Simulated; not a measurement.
# Preparing CaWO4 (I4_1/a) as a host crystal, part 2 of 3

Aim: the runs on the perfect crystal CaWO4 (I4_1/a) that a defect calculation needs first.

Plane-wave PAW DFT, PBEsol; single point of the host's primitive cell on a dense mesh (the session's first sound run).

So far: Starting point; Primitive cell on a dense mesh; Self-consistent run.

## (4) Defect free supercell relaxed from its symmetric sites

This cell, the one that will hold the defects, is built from the relaxed host. Its coarser k-points can move the atoms a little, so it is relaxed from the symmetric sites, as the reference for the test of stability.

This step: plane-wave PAW DFT, PBEsol; relaxation of the defect-free supercell from its symmetric sites.

Contents of pristine.symmetric/input.yaml:

```yaml
crystal:
  lattice:
    - [-5.223041284, 5.223041284, 11.2548005346]
    - [5.223041284, -5.223041284, 11.2548005346]
    - [7.834561926, 7.834561926, -16.882200802]
  atoms:
    - { symbol: Ca, position: [0.125, 0.375, 0.1666666667] }
    - { symbol: Ca, position: [0.25, 0.25, 0.0] }
    - { symbol: W, position: [0.375, 0.125, 0.1666666667] }
    - { symbol: W, position: [0.0, 0.0, 0.0] }
    - { symbol: O, position: [0.0773572796, 0.3786522464, 0.0286547324] }
    - { symbol: O, position: [0.3356701478, 0.034375181, 0.3046786009] }
    - { symbol: O, position: [0.2976427204, 0.2463477536, 0.1380119343] }
    - { symbol: O, position: [0.0393298522, 0.090624819, 0.1953213991] }
    - { symbol: O, position: [0.2536522464, 0.4606701478, 0.0341966445] }
    - { symbol: O, position: [0.4093751809, 0.2023572796, 0.2991366888] }
    - { symbol: O, position: [0.1213477536, 0.1643298522, 0.1324700221] }
    - { symbol: O, position: [0.465624819, 0.4226427204, 0.2008633112] }
    - { symbol: Ca, position: [0.125, 0.375, 0.5] }
    - { symbol: Ca, position: [0.25, 0.25, 0.3333333333] }
    - { symbol: W, position: [0.375, 0.125, 0.5] }
    - { symbol: W, position: [0.0, 0.0, 0.3333333333] }
    - { symbol: O, position: [0.0773572796, 0.3786522464, 0.3619880657] }
    - { symbol: O, position: [0.3356701478, 0.034375181, 0.6380119343] }
    - { symbol: O, position: [0.2976427204, 0.2463477536, 0.4713452676] }
    - { symbol: O, position: [0.0393298522, 0.090624819, 0.5286547324] }
    - { symbol: O, position: [0.2536522464, 0.4606701478, 0.3675299779] }
    - { symbol: O, position: [0.4093751809, 0.2023572796, 0.6324700221] }
    - { symbol: O, position: [0.1213477536, 0.1643298522, 0.4658033555] }
    - { symbol: O, position: [0.465624819, 0.4226427204, 0.5341966445] }
    - { symbol: Ca, position: [0.125, 0.375, 0.8333333333] }
    - { symbol: Ca, position: [0.25, 0.25, 0.6666666667] }
    - { symbol: W, position: [0.375, 0.125, 0.8333333333] }
    - { symbol: W, position: [0.0, 0.0, 0.6666666667] }
    - { symbol: O, position: [0.0773572796, 0.3786522464, 0.6953213991] }
    - { symbol: O, position: [0.3356701478, 0.034375181, 0.9713452676] }
[... 108 atom lines left out ...]
    - { symbol: O, position: [0.7976427205, 0.7463477537, 0.8046786009] }
    - { symbol: O, position: [0.5393298522, 0.590624819, 0.8619880657] }
    - { symbol: O, position: [0.7536522463, 0.9606701478, 0.7008633112] }
    - { symbol: O, position: [0.909375181, 0.7023572795, 0.9658033555] }
    - { symbol: O, position: [0.6213477537, 0.6643298522, 0.7991366888] }
    - { symbol: O, position: [0.965624819, 0.9226427204, 0.8675299779] }
basis:
  ecutwfc: 420
  xc_grid: 2
hamiltonian:
  xc: pbesol
kpoints:
  mp_grid: { grid: [1, 1, 1] }
scf:
  occupations: { method: fermi_dirac, width: 0.01 }
  max_iter: 80
output:
  forces: true
relax:
  f_tol: 0.01
  max_steps: 60
  escape_saddle: false
checkpoint:
  write: "../pristine.symmetric.run"
  compress: false
  write_wavefunctions: false
  write_every: 100000
```

On the command line:

```bash
dft run input.yaml --threads 4 --pin off --max-ram 15073MiB --backend cpu --events-out ev --progress --plain --runs-dir out
```

Numbers of over 12 decimals in the logs are rounded to 6 here.

The log of the run:

```text
[... repeated set-up lines and file paths are left out, and long positions are rounded to six places ...]
[...]
Crystal: 144 atoms, lattice volume = 1842.197 Å³
Basis set: ecut = 420 eV, 36007 PW (Γ), exchange–correlation on 180×180×270 points (8 copies of the dense FFT grid, shifted against one another)
Bands: 720, of which v1, the nominal top of the filled ones, is band 576 counted from 1 (575 counted from 0)
Symmetry: 24 space group operations
[...]
k-points: 1
[...]
SCF iter   1: F=—  HF=-343192.333048 eV  |F-HF|=—  |Δ(HF+E_count)|=         —  Δρ=1.62e-2  dr2=4.22e0  ethr=1.77e-3  ⟨swp⟩=6.0  Hψ=3048  notcnv=0  defer=31
[...]
SCF iter   8: F=-343191.367687 eV  HF=-343191.367687 eV  |F-HF|=1.93e-7  |Δ(HF+E_count)|=   2.06e-6  Δρ=4.17e-6  dr2=2.90e-7  ethr=2.17e-10  ⟨swp⟩=2.0  Hψ=2141  notcnv=0
SCF 1 converged in 8 iterations: F = -343191.367687 eV  dr2 = 2.90e-7
[...]
relax step   1: F+E_penalty+E_count = -343191.36768739 eV  Δ(F+E_penalty+E_count) = +0.000e0 eV  max|allowed force component| = 4.915e-3 eV/Å  Δτ_max = 0.0000 Å  (8 SCF iters, dr2 threshold 2.50e-6 eV, accepted)
[...]
iter 1 solved again at ethr=2.53e-11 eV; its pass at ethr=3.10e-3 eV (dr2=2.91e-7 eV) is discarded
[...]
SCF iter   3: F=-343191.367687 eV  HF=-343191.367687 eV  |F-HF|=4.30e-8  |Δ(HF+E_count)|=   8.96e-8  Δρ=1.47e-6  dr2=4.70e-8  ethr=8.68e-12  ⟨swp⟩=3.0  Hψ=1588  notcnv=0
SCF 2 converged in 3 iterations: F = -343191.367687 eV  dr2 = 4.70e-8
relax step   2: F+E_penalty+E_count = -343191.36768748 eV  Δ(F+E_penalty+E_count) = -8.533e-8 eV  max|allowed force component| = 4.915e-3 eV/Å  Δτ_max = 0.0000 Å  (3 SCF iters, accepted)
SCF converged after 3 iterations
Free energy (F): -343191.367687 eV
[...]
Internal energy: -343191.367687 eV  (E = F + TS)
E sigma→0 (E₀):  -343191.367687 eV
Fermi energy:    9.476911 eV
[...]
--- Forces (eV/Å), atoms counted from 1 ---
  atom   1  Ca     0.00023712     0.00017418    -0.00326599
  atom   2  Ca    -0.00023712    -0.00017418     0.00326599
  atom   3  W      0.00004281     0.00441771     0.00013615
  atom   4  W     -0.00004281    -0.00441771    -0.00013615
  atom   5  O     -0.00058362     0.00334466    -0.00491524
  atom   6  O     -0.00058468    -0.00073743    -0.00303815
  atom   7  O      0.00058362    -0.00334466     0.00491524
  atom   8  O      0.00058468     0.00073743     0.00303815
  atom   9  O      0.00160479    -0.00409167    -0.00278942
  atom  10  O      0.00130385     0.00160662    -0.00416433
  atom  11  O     -0.00160479     0.00409167     0.00278942
  atom  12  O     -0.00130385    -0.00160662     0.00416433
  atom  13  Ca     0.00023712     0.00017418    -0.00326599
  atom  14  Ca    -0.00023712    -0.00017418     0.00326599
  atom  15  W      0.00004281     0.00441771     0.00013615
  atom  16  W     -0.00004281    -0.00441771    -0.00013615
  atom  17  O     -0.00058362     0.00334466    -0.00491524
  atom  18  O     -0.00058468    -0.00073743    -0.00303815
  atom  19  O      0.00058362    -0.00334466     0.00491524
  atom  20  O      0.00058468     0.00073743     0.00303815
  atom  21  O      0.00160479    -0.00409167    -0.00278942
  atom  22  O      0.00130385     0.00160662    -0.00416433
  atom  23  O     -0.00160479     0.00409167     0.00278942
  atom  24  O     -0.00130385    -0.00160662     0.00416433
  atom  25  Ca     0.00023712     0.00017418    -0.00326599
  atom  26  Ca    -0.00023712    -0.00017418     0.00326599
  atom  27  W      0.00004281     0.00441771     0.00013615
  atom  28  W     -0.00004281    -0.00441771    -0.00013615
  atom  29  O     -0.00058362     0.00334466    -0.00491524
  atom  30  O     -0.00058468    -0.00073743    -0.00303815
  atom  31  O      0.00058362    -0.00334466     0.00491524
  atom  32  O      0.00058468     0.00073743     0.00303815
  atom  33  O      0.00160479    -0.00409167    -0.00278942
  atom  34  O      0.00130385     0.00160662    -0.00416433
  atom  35  O     -0.00160479     0.00409167     0.00278942
  atom  36  O     -0.00130385    -0.00160662     0.00416433
  atom  37  Ca     0.00023712     0.00017418    -0.00326599
  atom  38  Ca    -0.00023712    -0.00017418     0.00326599
  atom  39  W      0.00004281     0.00441771     0.00013615
  atom  40  W     -0.00004281    -0.00441771    -0.00013615
[...]
atom 133  Ca     0.00023712     0.00017418    -0.00326599
  atom 134  Ca    -0.00023712    -0.00017418     0.00326599
  atom 135  W      0.00004281     0.00441771     0.00013615
  atom 136  W     -0.00004281    -0.00441771    -0.00013615
  atom 137  O     -0.00058362     0.00334466    -0.00491524
  atom 138  O     -0.00058468    -0.00073743    -0.00303815
  atom 139  O      0.00058362    -0.00334466     0.00491524
  atom 140  O      0.00058468     0.00073743     0.00303815
  atom 141  O      0.00160479    -0.00409167    -0.00278942
  atom 142  O      0.00130385     0.00160662    -0.00416433
  atom 143  O     -0.00160479     0.00409167     0.00278942
  atom 144  O     -0.00130385    -0.00160662     0.00416433
  max |Σ_I F_I| component: 2.49e-17 eV/Å
--- Relaxed structure (2 steps of the walk, 2 accepted, 0 SCFs on fresh bases) ---
  F+E_penalty+E_count = -343191.36768748 eV   max|allowed force component| = 4.915e-3 eV/Å
  atoms:
    - { symbol: Ca, position: [0.125000, 0.375, 0.166667] }
    - { symbol: Ca, position: [0.25, 0.25, 0.0] }
    - { symbol: W, position: [0.375, 0.125000, 0.166667] }
    - { symbol: W, position: [1.8792837659108055e-18, 0, 0.0] }
    - { symbol: O, position: [0.077357, 0.378652, 0.028655] }
    - { symbol: O, position: [0.335670, 0.034375, 0.304679] }
    - { symbol: O, position: [0.297643, 0.246348, 0.138012] }
    - { symbol: O, position: [0.039330, 0.090624819, 0.195321] }
    - { symbol: O, position: [0.253652, 0.460670, 0.034197] }
    - { symbol: O, position: [0.409375, 0.202357, 0.2991366888] }
    - { symbol: O, position: [0.121348, 0.1643298522, 0.132470] }
    - { symbol: O, position: [0.465625, 0.422643, 0.2008633112] }
    - { symbol: Ca, position: [0.125000, 0.375000, 0.5] }
    - { symbol: Ca, position: [0.250000, 0.250000, 0.333333] }
    - { symbol: W, position: [0.375000, 0.125000, 0.5] }
    - { symbol: W, position: [-5.551115123125783e-17, -5.551115123125783e-17, 0.333333] }
    - { symbol: O, position: [0.077357, 0.378652, 0.361988] }
    - { symbol: O, position: [0.335670, 0.034375, 0.638012] }
    - { symbol: O, position: [0.297643, 0.246348, 0.4713452676] }
    - { symbol: O, position: [0.039330, 0.090625, 0.5286547324] }
    - { symbol: O, position: [0.253652, 0.4606701478, 0.367530] }
    - { symbol: O, position: [0.409375, 0.202357, 0.632470] }
    - { symbol: O, position: [0.121348, 0.1643298522, 0.465803] }
    - { symbol: O, position: [0.465625, 0.422643, 0.534197] }
    - { symbol: Ca, position: [0.125000, 0.375000, 0.833333] }
    - { symbol: Ca, position: [0.250000, 0.250000, 0.666667] }
    - { symbol: W, position: [0.375000, 0.125000, 0.833333] }
    - { symbol: W, position: [-1.1102230246251565e-16, -1.1102230246251565e-16, 0.666667] }
    - { symbol: O, position: [0.077357, 0.378652, 0.695321] }
    - { symbol: O, position: [0.335670, 0.034375, 0.971345] }
    - { symbol: O, position: [0.297643, 0.246348, 0.804679] }
    - { symbol: O, position: [0.039330, 0.090625, 0.861988] }
    - { symbol: O, position: [0.253652, 0.460670, 0.7008633112] }
    - { symbol: O, position: [0.409375, 0.202357, 0.965803] }
    - { symbol: O, position: [0.121348, 0.164330, 0.7991366888] }
    - { symbol: O, position: [0.465625, 0.422643, 0.867530] }
    - { symbol: Ca, position: [0.125000, 0.875000, 0.166667] }
    - { symbol: Ca, position: [0.250000, 0.750000, 0.0] }
    - { symbol: W, position: [0.375, 0.625, 0.166667] }
    - { symbol: W, position: [2.7755575615628914e-17, 0.5, 0.0] }
    - { symbol: O, position: [0.077357, 0.878652, 0.028655] }
    - { symbol: O, position: [0.335670, 0.534375181, 0.304679] }
    - { symbol: O, position: [0.297643, 0.746348, 0.138012] }
    - { symbol: O, position: [0.039330, 0.590624819, 0.195321] }
    - { symbol: O, position: [0.253652, 0.960670, 0.034197] }
    - { symbol: O, position: [0.409375, 0.702357, 0.2991366888] }
    - { symbol: O, position: [0.121348, 0.6643298522, 0.132470] }
    - { symbol: O, position: [0.465625, 0.922643, 0.2008633112] }
    - { symbol: Ca, position: [0.125000, 0.875000, 0.5] }
    - { symbol: Ca, position: [0.250000, 0.750000, 0.333333] }
    - { symbol: W, position: [0.375, 0.625, 0.5] }
    - { symbol: W, position: [4.48698950936791e-18, 0.500000, 0.333333] }
    - { symbol: O, position: [0.077357, 0.878652, 0.361988] }
    - { symbol: O, position: [0.335670, 0.534375, 0.638012] }
    - { symbol: O, position: [0.297643, 0.746348, 0.4713452676] }
    - { symbol: O, position: [0.039330, 0.590624819, 0.5286547324] }
    - { symbol: O, position: [0.253652, 0.9606701478, 0.367530] }
    - { symbol: O, position: [0.409375, 0.702357, 0.632470] }
    - { symbol: O, position: [0.121348, 0.6643298522, 0.465803] }
    - { symbol: O, position: [0.465625, 0.922643, 0.534197] }
    - { symbol: Ca, position: [0.125000, 0.875, 0.833333] }
    - { symbol: Ca, position: [0.250000, 0.750000, 0.666667] }
    - { symbol: W, position: [0.375, 0.625000, 0.833333] }
    - { symbol: W, position: [0.0, 0.500000, 0.666667] }
[...]
- { symbol: Ca, position: [0.625, 0.375, 0.166667] }
    - { symbol: Ca, position: [0.750000, 0.250000, 0.0] }
    - { symbol: W, position: [0.875000, 0.125000, 0.166667] }
    - { symbol: W, position: [0.5, 2.7755575615628914e-17, 0.0] }
[...]
- { symbol: Ca, position: [0.625, 0.375, 0.5] }
    - { symbol: Ca, position: [0.750000, 0.250000, 0.333333] }
    - { symbol: W, position: [0.875000, 0.125000, 0.5] }
    - { symbol: W, position: [0.500000, 4.48698950936791e-18, 0.333333] }
[...]
- { symbol: Ca, position: [0.625000, 0.375, 0.833333] }
    - { symbol: Ca, position: [0.750000, 0.250000, 0.666667] }
    - { symbol: W, position: [0.875, 0.125000, 0.833333] }
    - { symbol: W, position: [0.500000, 0.0, 0.666667] }
[...]
- { symbol: Ca, position: [0.625000, 0.875, 0.166667] }
    - { symbol: Ca, position: [0.75, 0.75, 0.0] }
    - { symbol: W, position: [0.875, 0.625000, 0.166667] }
    - { symbol: W, position: [0.5, 0.5, 0.0] }
[...]
- { symbol: Ca, position: [0.625, 0.875, 0.5] }
    - { symbol: Ca, position: [0.75, 0.75, 0.333333] }
    - { symbol: W, position: [0.875, 0.625, 0.5] }
    - { symbol: W, position: [0.5, 0.5, 0.333333] }
[...]
- { symbol: O, position: [0.753652, 0.960670, 0.367530] }
    - { symbol: O, position: [0.909375, 0.702357, 0.632470] }
    - { symbol: O, position: [0.621348, 0.664330, 0.465803] }
    - { symbol: O, position: [0.965625, 0.922643, 0.534197] }
    - { symbol: Ca, position: [0.625000, 0.875000, 0.833333] }
    - { symbol: Ca, position: [0.750000, 0.750000, 0.666667] }
    - { symbol: W, position: [0.875000, 0.625000, 0.833333] }
    - { symbol: W, position: [0.500000, 0.500000, 0.666667] }
    - { symbol: O, position: [0.577357, 0.878652, 0.695321] }
    - { symbol: O, position: [0.835670, 0.534375, 0.971345] }
    - { symbol: O, position: [0.797643, 0.746348, 0.804679] }
    - { symbol: O, position: [0.539330, 0.590624819, 0.861988] }
    - { symbol: O, position: [0.753652, 0.960670, 0.7008633112] }
    - { symbol: O, position: [0.909375, 0.702357, 0.965803] }
    - { symbol: O, position: [0.621348, 0.664330, 0.7991366888] }
    - { symbol: O, position: [0.965625, 0.922643, 0.867530] }
```

The job ended after 66 s (4 threads of Arm Neoverse V1, shared host; peak memory 3.5 GiB).

No atom moved by 0.005 Å in the relaxation.

[end of part 2 of 3]

[Logs are printed without paths, hosts, clocks, repeated set-up lines and the standing remarks that a program may print on its own settings, such as how far it seeks lower states.]

[Hosts, paths, dates, database ids (printed as entryN), source tags and the programs' standing remarks are cut or masked in the printed files.]

[Runs of the host that timed out are not shown.]

[For some hosts the program warned that the k-mesh of the response run may be too coarse for force constants and the static dielectric constant; such warnings are not always shown.]
